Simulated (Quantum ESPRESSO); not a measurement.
# Moments of GdBPd3 from a parallel start, part 2 of 2

Aim: the moments that GdBPd3 holds when they start parallel.

Quantum ESPRESSO 7.5; PBE with U = 6 eV on Gd f (atomic projectors); plane waves with SSSP 1.3 efficiency PBE potentials, no spin-orbit coupling.

So far, absolute magnetization (μB): step 2 (run 1, typed as ferro +) 7.29.

## (3) Start 2: no spin polarisation

pw.in reads:

```
&CONTROL
  calculation = 'scf'
  prefix = 'pwscf'
  outdir = './tmp'
  pseudo_dir = './pseudo'
  disk_io = 'nowf'
/
&SYSTEM
  ibrav = 0
  nat = 5
  ntyp = 3
  ecutwfc = 60
  ecutrho = 360
  nbnd = 64
  occupations = 'smearing'
  smearing = 'fd'
  degauss = 0.00734986
/
&ELECTRONS
  conv_thr = 1d-08
  electron_maxstep = 150
  mixing_beta = 0.3
/
ATOMIC_SPECIES
Gd    157.2500 Gd.paw.z_18.atompaw.wentzcovitch.v1.2.upf
B      10.8100 b_pbe_v1.4.uspp.F.UPF
Pd    106.4200 Pd_ONCV_PBE-1.0.oncvpsp.upf
CELL_PARAMETERS angstrom
   4.1460000000    0.0000000000    0.0000000000
   0.0000000000    4.1460000000    0.0000000000
   0.0000000000    0.0000000000    4.1460000000
ATOMIC_POSITIONS crystal
Gd      0.0000000000    0.0000000000    0.0000000000
B       0.5000000000    0.5000000000    0.5000000000
Pd      0.0000000000    0.5000000000    0.5000000000
Pd      0.5000000000    0.0000000000    0.5000000000
Pd      0.5000000000    0.5000000000    0.0000000000
K_POINTS automatic
8 8 8 0 0 0
HUBBARD {atomic}
U Gd-4f 6.0000
```

The run is started by

```console
$ OMP_NUM_THREADS=1 mpirun -n 4 pw.x -nk 4 -in pw.in > pw.out
```

What it wrote:

```text
[banner, memory and clock lines left out]
Program PWSCF v.7.5 starts

     file Gd.paw.z_18.atompaw.wentzcovitch.v1.2.upf: wavefunction(s)  6S 0P 5D 0D 4F 0F renormalized
     Message from routine setup:
     using ibrav=0 with symmetry is DISCOURAGED, use correct ibrav instead

     bravais-lattice index     =            0
     lattice parameter (alat)  =       7.8348  a.u.
     unit-cell volume          =     480.9329 (a.u.)^3
     number of atoms/cell      =            5
     number of atomic types    =            3
     number of electrons       =        75.00
     number of Kohn-Sham states=           64
     kinetic-energy cutoff     =      60.0000  Ry
     charge density cutoff     =     360.0000  Ry
     scf convergence threshold =      1.0E-08
     mixing beta               =       0.3000
     number of iterations used =            8  plain     mixing
     Exchange-correlation= PBE
                           (   1   4   3   4   0   0   0)
     Hubbard projectors: atomic
     Hubbard parameters of DFT+U (Dudarev formulation) in eV:
     U(Gd-4f) =  6.0000

     Internal variables: lda_plus_u =T, lda_plus_u_kind = 0

     Internal variables: orbital_resolved =F, hub_pot_fix =F, apply_U = F

     celldm(1)=   7.834805  celldm(2)=   0.000000  celldm(3)=   0.000000
     celldm(4)=   0.000000  celldm(5)=   0.000000  celldm(6)=   0.000000

     crystal axes: (cart. coord. in units of alat)
               a(1) = (   1.000000   0.000000   0.000000 )
               a(2) = (   0.000000   1.000000   0.000000 )
               a(3) = (   0.000000   0.000000   1.000000 )

     reciprocal axes: (cart. coord. in units 2 pi/alat)
               b(1) = (  1.000000  0.000000  0.000000 )
               b(2) = (  0.000000  1.000000  0.000000 )
               b(3) = (  0.000000  0.000000  1.000000 )

     PseudoPot. # 1 for Gd read from file:
     Gd.paw.z_18.atompaw.wentzcovitch.v1.2.upf
     Pseudo is Projector augmented-wave + core cor, Zval = 18.0

     PseudoPot. # 2 for B  read from file:
     b_pbe_v1.4.uspp.F.UPF
     Pseudo is Ultrasoft + core correction, Zval =  3.0

     PseudoPot. # 3 for Pd read from file:
     Pd_ONCV_PBE-1.0.oncvpsp.upf
     Pseudo is Norm-conserving, Zval = 18.0

     atomic species   valence    mass     pseudopotential
     Gd               18.00   157.25000     Gd( 1.00)
     B                 3.00    10.81000     B ( 1.00)
     Pd               18.00   106.42000     Pd( 1.00)

     48 Sym. Ops., with inversion, found

   Cartesian axes

     site n.     atom                  positions (alat units)
         1        Gd     tau(   1) = (   0.0000000   0.0000000   0.0000000  )
         2        B      tau(   2) = (   0.5000000   0.5000000   0.5000000  )
         3        Pd     tau(   3) = (   0.0000000   0.5000000   0.5000000  )
         4        Pd     tau(   4) = (   0.5000000   0.0000000   0.5000000  )
         5        Pd     tau(   5) = (   0.5000000   0.5000000   0.0000000  )

     number of k points=    35  Fermi-Dirac smearing, width (Ry)=  0.0073
                       cart. coord. in units 2pi/alat
        k(    1) = (   0.0000000   0.0000000   0.0000000), wk =   0.0039062
        k(    2) = (   0.0000000   0.0000000   0.1250000), wk =   0.0234375
        k(    3) = (   0.0000000   0.0000000   0.2500000), wk =   0.0234375
        k(    4) = (   0.0000000   0.0000000   0.3750000), wk =   0.0234375
        k(    5) = (   0.0000000   0.0000000  -0.5000000), wk =   0.0117188
        [... 30 further k-points ...]

     Dense  grid:    55467 G-vectors     FFT dimensions: (  48,  48,  48)

     Smooth grid:    30215 G-vectors     FFT dimensions: (  40,  40,  40)

     Initial potential from superposition of free atoms

     starting charge      74.9935, renormalised to      75.0000

     STARTING HUBBARD OCCUPATIONS:

     =================== HUBBARD OCCUPATIONS ===================
     ------------------------ ATOM    1 ------------------------
     Tr[ns(  1)] =   7.00000
     [... lines left out ...]
     Number of occupied Hubbard levels =    7.0000

     Atomic wfc used for Hubbard projectors are NOT orthogonalized

     Starting wfcs are   66 randomized atomic wfcs
     Checking if some PAW data can be deallocated...

     Self-consistent Calculation

     iteration #  1     ecut=    60.00 Ry     beta= 0.30
     Davidson diagonalization with overlap
     ethr =  1.00E-02,  avg # of iterations =  6.2

     =================== HUBBARD OCCUPATIONS ===================
     ------------------------ ATOM    1 ------------------------
     Tr[ns(  1)] =   8.64564
     [... lines left out ...]
     Number of occupied Hubbard levels =    8.6456

     total energy              =   -1448.44474856 Ry
     estimated scf accuracy    <       0.78372425 Ry

     iteration #  2     ecut=    60.00 Ry     beta= 0.30
     Davidson diagonalization with overlap
     ethr =  1.04E-03,  avg # of iterations =  2.4

     total energy              =   -1447.86007642 Ry
     estimated scf accuracy    <      35.36405293 Ry

     [... further iterations left out ...]

     iteration # 20     ecut=    60.00 Ry     beta= 0.30
     Davidson diagonalization with overlap
     ethr =  4.63E-10,  avg # of iterations =  1.7

     total energy              =   -1448.88529201 Ry
     estimated scf accuracy    <       0.00000003 Ry

     iteration # 21     ecut=    60.00 Ry     beta= 0.30
     Davidson diagonalization with overlap
     ethr =  4.58E-11,  avg # of iterations =  1.9

     End of self-consistent calculation

     =================== HUBBARD OCCUPATIONS ===================
     ------------------------ ATOM    1 ------------------------
     Tr[ns(  1)] =   7.63109
     [... lines left out ...]
     Number of occupied Hubbard levels =    7.6311
     [... lines left out ...]
     the Fermi energy is    20.3088 ev

!    total energy              =   -1448.88529201 Ry
     estimated scf accuracy    <          7.3E-09 Ry
     smearing contrib. (-TS)   =      -0.06847415 Ry
     internal energy E=F+TS    =   -1448.81681786 Ry

     The total energy is F=E-TS. E is the sum of the following terms:
     one-electron contribution =    -317.95665746 Ry
     hartree contribution      =     211.78292851 Ry
     xc contribution           =    -100.56368645 Ry
     ewald contribution        =    -776.68920355 Ry
     Hubbard energy            =       0.76543818 Ry
     one-center paw contrib.   =    -466.15563709 Ry

     convergence has been achieved in  21 iterations
```

Wall time 68 s (4 MPI ranks of Intel Xeon Platinum 8488C (Sapphire Rapids), shared host); peak memory 0.94 GiB; 4.5 min of CPU time.

Numbers from this step:

```yaml
smearing_term_ts: 0.9316 eV
final_state: non-magnetic (no spin polarisation)
```

## (4) A faulty input

As a test, an input with a fault in it is run.

pw.in, as its differences from that of step 3:

```diff
@@ -10,6 +10,6 @@
   nat = 5
-  ntyp = 3
+  ntyp = 4
   ecutwfc = 60
   ecutrho = 360
-  nbnd = 64
+  nbnd = 68
   occupations = 'smearing'
@@ -17,2 +17,6 @@
   degauss = 0.00734986
+  nspin = 2
+  starting_magnetization(1) = 0.3889
+  starting_magnetization(2) = 0
+  starting_magnetization(3) = 0
 /
@@ -20,3 +24,3 @@
   conv_thr = 1d-08
-  electron_maxstep = 150
+  electron_maxstep = 75
   mixing_beta = 0.3
```

What it wrote:

```text
     [... lines left out ...]
Program PWSCF v.7.5 starts
     Error in routine  card_atomic_species (5010):
     cannot read atomic specie from: CELL_PARAMETERS angstrom
 %%%%%%%%%%%%%%%%%%%%%%%%%%%%%%%%%%%%%%%%%%%%%%%%%%%%%%%%%%%%%%%%%%%%%%%%%%%%%%
     stopping ...
```

Run time: 0.6 s. Hardware: 4 MPI ranks; peak memory 0.06 GiB.

The input was rejected at the start.

The program's message: “card_atomic_species (5010): cannot read atomic specie from: CELL_PARAMETERS angstrom”

The fault put into the input: a wrong number of types.

## (5) The states side by side

An order is kept where moments of 0.15 μB or more survive with the typed signs; meshes match where a doubled cell samples the same k points as the first cell.

Orders:

| start | final state | typed order kept | energy over the lowest (meV a seeded atom) | largest site moment (μB) | net moment (μB a cell of the first run) | mesh matched | CPU time (s) |
| --- | --- | --- | --- | --- | --- | --- | --- |
| ferro + | ferromagnetic | yes | 0 | 7.044 | 7.232 | yes | 345.4 |
| no spin polarisation | non-magnetic | - | 17374 | 0 | 0 | yes | 270.8 |

## (6) Occupations of the corrected shells in the lowest state

Occupations of the Hubbard shells:

```csv
block,type,shell,spin,electrons,occupation numbers
1,Gd,4f,up,7.002,1.000 1.000 1.000 1.000 1.000 1.000 1.000
1,Gd,4f,down,0.045,0.005 0.006 0.006 0.006 0.008 0.008 0.008
```

## (7) Outcome

```yaml
state_found: ferromagnetic (from ferro +)
largest_site_moment: 7.04 μB
state_without_moments_under_the_same_u: 17374 meV a seeded atom higher
```

**Reading.** Under a U the spinless run pays the Hubbard penalty of a partly filled shell, so its energy overstates what forming the moments gains. No opposed start was run, so this says nothing of the order that the crystal takes. The 4f shell is half filled, so the spin-only picture is fair. Energies are free energies at an electronic temperature of 1160 K, which lowers moments and differences where the moments are itinerant. In another run degenerate orbitals of a corrected shell are partly filled, so under the U its energy may be too high.

[Logs and program files are shortened in this print: banners, set-up blocks, solver, clock and traceback lines can be left out without a mark of their own.]

[Logs are printed without paths, hosts, clocks, repeated set-up lines and the standing remarks that a program may print on its own settings, such as how far it seeks lower states.]

[Hosts, paths, dates, database ids (printed as entryN), source tags and the programs' standing remarks are cut or masked in the printed files.]

[Where a cell is said to come from a database of computed structures, the database is the Materials Project.]
